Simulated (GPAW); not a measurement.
## Collinear magnetic orders of BaFeO3 with GPAW

Wanted: the moments of BaFeO3 and the energy of each order that was tried.

Program: GPAW 26.7.0. Level of theory: PBE with U = 4.5 eV on Fe d; plane waves with GPAW's PAW setups, scalar-relativistic. Results are calculated unless marked as measured.

Report form: the programs' logs are mostly left out.

**1. The starting structure**

The structure is cubic, space group Pm-3m (No. 221). The conventional cell has a = 3.952 Å, b = 3.952 Å, c = 3.952 Å, α = 90.00°, β = 90.00°, γ = 90.00°. Nearest to Ba lie 12 O at 2.79 Å. Nearest to Fe lie 6 O at 1.98 Å. Nearest to O lie 2 Fe at 1.98 Å and 4 Ba at 2.79 Å. Farther neighbours and most contacts between anions are not listed.

Coordinates:

```cif
data_structure
_symmetry_space_group_name_H-M 'Pm-3m'
_symmetry_Int_Tables_number 221
_cell_length_a 3.9516
_cell_length_b 3.9516
_cell_length_c 3.9516
_cell_angle_alpha 90.000
_cell_angle_beta 90.000
_cell_angle_gamma 90.000
_cell_volume 61.70
loop_
_atom_site_label
_atom_site_type_symbol
_atom_site_symmetry_multiplicity
_atom_site_Wyckoff_symbol
_atom_site_fract_x
_atom_site_fract_y
_atom_site_fract_z
_atom_site_occupancy
Ba1 Ba 1 a 0.00000 0.00000 0.00000 1
Fe1 Fe 1 b 0.50000 0.50000 0.50000 1
O1 O 3 c 0.00000 0.50000 0.50000 1
```

The cell comes from a database of computed structures and need not be the stable phase.

**2. Start 1: ferro +**

Parallel moments need no larger cell; this start tests for a ferromagnetic state only. A Hubbard U of customary size acts on the open shell; it was not fitted to this crystal.

order1.py reads:

```python
import json
import numpy as np
from ase import Atoms
from ase.parallel import paropen, parprint
from gpaw import GPAW

atoms = Atoms(['Ba', 'Fe', 'O', 'O', 'O'],
    cell=[[3.95156667, 0.0, 0.0],
         [0.0, 3.95156667, 0.0],
         [0.0, 0.0, 3.95156667]],
    scaled_positions=[[0.0, 0.0, 0.0],
         [0.5, 0.5, 0.5],
         [0.0, 0.5, 0.5],
         [0.5, 0.0, 0.5],
         [0.5, 0.5, 0.0]],
    pbc=True,
    magmoms=[0.0, 4.0, 0.0, 0.0, 0.0])
atoms.calc = GPAW(mode={'name': 'pw', 'ecut': 700},
    xc='PBE',
    kpts={'size': (6, 6, 6), 'gamma': True},
    occupations={'name': 'fermi-dirac', 'width': 0.05},
    convergence={'density': 1e-05, 'energy': 1e-05},
    maxiter=200,
    setups={'Fe': ':d,4.5'},
    symmetry={'tolerance': 1e-4},
    txt='order1.txt')
e = atoms.get_potential_energy(force_consistent=True)
res = {'free_energy': e, 'energy_sigma0': atoms.get_potential_energy(), 'fermi_energy': atoms.calc.get_fermi_level()}
res['moments'] = atoms.get_magnetic_moments().tolist()
res['total'] = atoms.get_magnetic_moment()
parprint('site moments (muB):', np.round(res['moments'], 3))
parprint(f"total moment: {res['total']:.3f} muB")
parprint(f'free energy: {e:.6f} eV')
atoms.calc.write('order1.gpw')
with paropen('results.json', 'w') as f:
    json.dump(res, f)
```

The run is started by

```bash
> OMP_NUM_THREADS=1 mpirun -n 4 gpaw python order1.py > order1.log
```

The job ended after 20 s (4 MPI ranks of Intel Xeon Platinum 8259CL at 2.50GHz (Skylake/Cascade Lake), shared host; peak memory 0.84 GiB; 81 s of CPU time).

Spin moment in the augmentation sphere by atom:

```
atom  spin moment in the augmentation sphere (μB)
 Ba1                                         0.00
 Fe2                                         3.92
  O3                                         0.03
  O4                                         0.03
  O5                                         0.03
```

Read from the output:

- magnetization: 4.117 μB
- final state: ferromagnetic

After 13 cycles the largest moment stands at 3.92 μB.

**3. Order 2, typed as antiferro q=(1/2,1/2,1/2) +-**

An opposed order shows whether the pairs that it reverses prefer unlike signs.

This order needs a doubled cell of 10 atoms. Its mesh is chosen so that both cells sample the same points.

order2.py reads:

```python
import json
import numpy as np
from ase import Atoms
from ase.parallel import paropen, parprint
from gpaw import GPAW

atoms = Atoms(['Ba', 'Ba', 'Fe', 'Fe', 'O', 'O', 'O', 'O', 'O', 'O'],
    cell=[[7.90313335, 0.0, 0.0],
         [3.95156667, 3.95156667, 0.0],
         [3.95156667, 0.0, 3.95156667]],
    scaled_positions=[[0.0, 0.0, 0.0],
         [0.5, 0.0, 0.0],
         [0.75, 0.5, 0.5],
         [0.25, 0.5, 0.5],
         [0.5, 0.5, 0.5],
         [0.0, 0.5, 0.5],
         [0.0, 0.0, 0.5],
         [0.5, 0.0, 0.5],
         [0.0, 0.5, 0.0],
         [0.5, 0.5, 0.0]],
    pbc=True,
    magmoms=[0.0, 0.0, 4.0, -4.0, 0.0, 0.0, 0.0, 0.0, 0.0, 0.0])
atoms.calc = GPAW(mode={'name': 'pw', 'ecut': 700},
    xc='PBE',
    kpts={'size': (3, 6, 6), 'gamma': True},
    occupations={'name': 'fermi-dirac', 'width': 0.05},
    convergence={'density': 1e-05, 'energy': 1e-05},
    maxiter=200,
    setups={'Fe': ':d,4.5'},
    symmetry={'tolerance': 1e-4},
    txt='order2.txt')
e = atoms.get_potential_energy(force_consistent=True)
res = {'free_energy': e, 'energy_sigma0': atoms.get_potential_energy(), 'fermi_energy': atoms.calc.get_fermi_level()}
res['moments'] = atoms.get_magnetic_moments().tolist()
res['total'] = atoms.get_magnetic_moment()
parprint('site moments (muB):', np.round(res['moments'], 3))
parprint(f"total moment: {res['total']:.3f} muB")
parprint(f'free energy: {e:.6f} eV')
atoms.calc.write('order2.gpw')
with paropen('results.json', 'w') as f:
    json.dump(res, f)
```

The run is started by

```bash
> OMP_NUM_THREADS=1 mpirun -n 4 gpaw python order2.py > order2.log
```

Run time: 2.9 min. Hardware: 4 MPI ranks; peak memory 2.3 GiB.

Spin moment in the augmentation sphere by atom:

```
atom  spin moment in the augmentation sphere (μB)
 Ba1                                         0.00
 Ba2                                         0.00
 Fe3                                         3.92
 Fe4                                        -3.92
  O5                                         0.00
  O6                                         0.00
  O7                                         0.00
  O8                                         0.00
  O9                                         0.00
 O10                                         0.00
```

Numbers from this step:

```yaml
magnetization: 0 μB
final_state: antiferromagnetic
```

It lies 228 meV a seeded atom over the first start, and its largest moment is 3.92 μB against 3.92 μB.

**4. Run 3 (antiferro q=(0,1/2,1/2) +-)**

This order needs a doubled cell of 10 atoms. Its mesh is chosen so that both cells sample the same points.

order3.py reads:

```python
import json
import numpy as np
from ase import Atoms
from ase.parallel import paropen, parprint
from gpaw import GPAW

atoms = Atoms(['Ba', 'Ba', 'Fe', 'Fe', 'O', 'O', 'O', 'O', 'O', 'O'],
    cell=[[3.95156667, 0.0, 0.0],
         [0.0, 7.90313335, 0.0],
         [0.0, 3.95156667, 3.95156667]],
    scaled_positions=[[0.0, 0.0, 0.0],
         [0.0, 0.5, 0.0],
         [0.5, 0.0, 0.5],
         [0.5, 0.5, 0.5],
         [0.0, 0.0, 0.5],
         [0.0, 0.5, 0.5],
         [0.5, 0.75, 0.5],
         [0.5, 0.25, 0.5],
         [0.5, 0.25, 0.0],
         [0.5, 0.75, 0.0]],
    pbc=True,
    magmoms=[0.0, 0.0, 4.0, -4.0, 0.0, 0.0, 0.0, 0.0, 0.0, 0.0])
atoms.calc = GPAW(mode={'name': 'pw', 'ecut': 700},
    xc='PBE',
    kpts={'size': (6, 3, 6), 'gamma': True},
    occupations={'name': 'fermi-dirac', 'width': 0.05},
    convergence={'density': 1e-05, 'energy': 1e-05},
    maxiter=200,
    setups={'Fe': ':d,4.5'},
    symmetry={'tolerance': 1e-4},
    txt='order3.txt')
e = atoms.get_potential_energy(force_consistent=True)
res = {'free_energy': e, 'energy_sigma0': atoms.get_potential_energy(), 'fermi_energy': atoms.calc.get_fermi_level()}
res['moments'] = atoms.get_magnetic_moments().tolist()
res['total'] = atoms.get_magnetic_moment()
parprint('site moments (muB):', np.round(res['moments'], 3))
parprint(f"total moment: {res['total']:.3f} muB")
parprint(f'free energy: {e:.6f} eV')
atoms.calc.write('order3.gpw')
with paropen('results.json', 'w') as f:
    json.dump(res, f)
```

The run is started by

```bash
> OMP_NUM_THREADS=1 mpirun -n 4 gpaw python order3.py > order3.log
```

It took 2.8 min on 4 MPI ranks; peak memory 1.5 GiB; 11 min of CPU time.

Spin moment in the augmentation sphere by atom:

```
atom  spin moment in the augmentation sphere (μB)
 Ba1                                         0.00
 Ba2                                         0.00
 Fe3                                         3.90
 Fe4                                        -3.90
  O5                                         0.06
  O6                                        -0.06
  O7                                         0.00
  O8                                         0.00
  O9                                         0.00
 O10                                         0.00
```

This step gave:

```yaml
magnetization: 0 μB
final_state: antiferromagnetic
```

It lies 139 meV a seeded atom over the first start, and its largest moment is 3.90 μB against 3.92 μB.

**5. Order 4, typed as antiferro q=(0,0,1/2) +-**

Another pattern of signs weighs the neighbour shells otherwise.

The cell is doubled to 10 atoms to hold this order. Its mesh is chosen so that both cells sample the same points.

order4.py reads:

```python
import json
import numpy as np
from ase import Atoms
from ase.parallel import paropen, parprint
from gpaw import GPAW

atoms = Atoms(['Ba', 'Ba', 'Fe', 'Fe', 'O', 'O', 'O', 'O', 'O', 'O'],
    cell=[[3.95156667, 0.0, 0.0],
         [0.0, 3.95156667, 0.0],
         [0.0, 0.0, 7.90313335]],
    scaled_positions=[[0.0, 0.0, 0.0],
         [0.0, 0.0, 0.5],
         [0.5, 0.5, 0.25],
         [0.5, 0.5, 0.75],
         [0.0, 0.5, 0.25],
         [0.0, 0.5, 0.75],
         [0.5, 0.0, 0.25],
         [0.5, 0.0, 0.75],
         [0.5, 0.5, 0.0],
         [0.5, 0.5, 0.5]],
    pbc=True,
    magmoms=[0.0, 0.0, 4.0, -4.0, 0.0, 0.0, 0.0, 0.0, 0.0, 0.0])
atoms.calc = GPAW(mode={'name': 'pw', 'ecut': 700},
    xc='PBE',
    kpts={'size': (6, 6, 3), 'gamma': True},
    occupations={'name': 'fermi-dirac', 'width': 0.05},
    convergence={'density': 1e-05, 'energy': 1e-05},
    maxiter=200,
    setups={'Fe': ':d,4.5'},
    symmetry={'tolerance': 1e-4},
    txt='order4.txt')
e = atoms.get_potential_energy(force_consistent=True)
res = {'free_energy': e, 'energy_sigma0': atoms.get_potential_energy(), 'fermi_energy': atoms.calc.get_fermi_level()}
res['moments'] = atoms.get_magnetic_moments().tolist()
res['total'] = atoms.get_magnetic_moment()
parprint('site moments (muB):', np.round(res['moments'], 3))
parprint(f"total moment: {res['total']:.3f} muB")
parprint(f'free energy: {e:.6f} eV')
atoms.calc.write('order4.gpw')
with paropen('results.json', 'w') as f:
    json.dump(res, f)
```

The run is started by

```bash
> OMP_NUM_THREADS=1 mpirun -n 4 gpaw python order4.py > order4.log
```

Run time: 64 s. Hardware: 4 MPI ranks; peak memory 1.2 GiB.

Read from the output:

```yaml
magnetization: 0 μB
final_state: antiferromagnetic
largest_moment: 3.900 μB
```

It lies 79.7 meV a seeded atom over the first start, and its largest moment is 3.90 μB against 3.92 μB.

**6. Run 5 (no spin polarisation)**

This run holds no moments, which gives a state to set the others against.

nospin.py reads:

```python
import json
import numpy as np
from ase import Atoms
from ase.parallel import paropen, parprint
from gpaw import GPAW

atoms = Atoms(['Ba', 'Fe', 'O', 'O', 'O'],
    cell=[[3.95156667, 0.0, 0.0],
         [0.0, 3.95156667, 0.0],
         [0.0, 0.0, 3.95156667]],
    scaled_positions=[[0.0, 0.0, 0.0],
         [0.5, 0.5, 0.5],
         [0.0, 0.5, 0.5],
         [0.5, 0.0, 0.5],
         [0.5, 0.5, 0.0]],
    pbc=True)
atoms.calc = GPAW(mode={'name': 'pw', 'ecut': 700},
    xc='PBE',
    kpts={'size': (6, 6, 6), 'gamma': True},
    occupations={'name': 'fermi-dirac', 'width': 0.05},
    convergence={'density': 1e-05, 'energy': 1e-05},
    maxiter=200,
    setups={'Fe': ':d,4.5'},
    symmetry={'tolerance': 1e-4},
    txt='nospin.txt')
e = atoms.get_potential_energy(force_consistent=True)
res = {'free_energy': e, 'energy_sigma0': atoms.get_potential_energy(), 'fermi_energy': atoms.calc.get_fermi_level()}
parprint(f'free energy: {e:.6f} eV')
atoms.calc.write('nospin.gpw')
with paropen('results.json', 'w') as f:
    json.dump(res, f)
```

The run is started by

```bash
> OMP_NUM_THREADS=1 mpirun -n 4 gpaw python nospin.py > nospin.log
```

Run time: 12 s. Hardware: 4 MPI ranks; peak memory 0.78 GiB.

Read from the output:

| Item | Value |
| --- | --- |
| final state | non-magnetic (no spin polarisation) |

It lies 3105 meV a seeded atom over the first start.

**7. Ranking**

These are free energies at a smearing of 0.05 eV, so its entropy term is in the differences. They are divided by the number of seeded atoms, so that cells of unlike size compare. Wavevectors q in the names are fractions of the reciprocal vectors of the first run's cell.

Orders:

```
                       start        final state  typed order kept  energy over the lowest (meV a seeded atom)  largest site moment (μB)  net moment (μB a primitive cell)  mesh matched  CPU time (s)
                     ferro +      ferromagnetic               yes                                           0                     3.922                             4.117           yes         80.85
antiferro q=(1/2,1/2,1/2) +-  antiferromagnetic               yes                                         228                     3.916                                 0           yes         692.3
  antiferro q=(0,1/2,1/2) +-  antiferromagnetic               yes                                       139.4                     3.902                                 0           yes         675.1
    antiferro q=(0,0,1/2) +-  antiferromagnetic               yes                                       79.66                       3.9                                 0           yes         256.7
        no spin polarisation       non-magnetic                 -                                        3105                         0                                 0           yes         48.75
```

**8. Outcome**

```yaml
lowest_state_found: ferromagnetic (typed ferro +)
largest_site_moment: 3.92 μB
next_state: antiferromagnetic, 79.7 meV a seeded atom higher
run_without_spin_seeds_over_the_lowest: 3105 meV a seeded atom
```

What this shows: The lowest state found is ferromagnetic, reached from the start ferro +, with moments up to 3.92 μB. The next state costs 80 meV a seeded atom. Under a U a spinless open shell is left with part-filled orbitals, which the U penalises, so its energy is no clean measure of what the moments gain. This is the lowest of 5 finished starts, no proof of the ground state. The net moment is no whole number, as in a metal, where a U can create or inflate moments that the crystal lacks.

[Logs and program files are shortened in this print: banners, set-up blocks, solver, clock and traceback lines can be left out without a mark of their own.]

[Logs are printed without paths, hosts, clocks, repeated set-up lines and the standing remarks that a program may print on its own settings, such as how far it seeks lower states.]

[Hosts, paths, dates, database ids (printed as entryN), source tags and the programs' standing remarks are cut or masked in the printed files.]

[Where a cell is said to come from a database of computed structures, the database is the Materials Project.]
